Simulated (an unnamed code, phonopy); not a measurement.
```
KCl (Sylvite, Fm-3m): a volume series of phonon spectra
1.0
     0.00000    3.03850    3.03850
     3.03850    0.00000    3.03850
     3.03850    3.03850    0.00000
K Cl
1 1
Direct
  0.00000 0.00000 0.00000
  0.50000 0.50000 0.50000
# method: DFT LDA, scalar-relativistic, plane waves, PAW
# program: the unnamed code and phonopy 4.10.0
# settings of one run: cutoff 420 eV, 8×8×8 k-mesh, fixed occupations, 4×4×4 q-mesh
# cost: 15 runs, 5 min in all on 4 threads of Arm Neoverse V2, shared host (the runs of this entry)
# volume expansion coefficient at 300 K: 108.8 1e-6/K
# isothermal bulk modulus at 300 K: 20.14 GPa
# C_P at 300 K: 25.47 J/mol-atom/K
# Grüneisen parameter at 300 K: 1.577
# mean mode Grüneisen parameter at 300 K: 1.49
```

[Logs are printed without paths, hosts, clocks, repeated set-up lines and the standing remarks that a program may print on its own settings, such as how far it seeks lower states.]

[Hosts, paths, dates, database ids (printed as entryN), source tags and the programs' standing remarks are cut or masked in the printed files.]

[A step with changed settings may run another functional than the one named; its input shows which.]
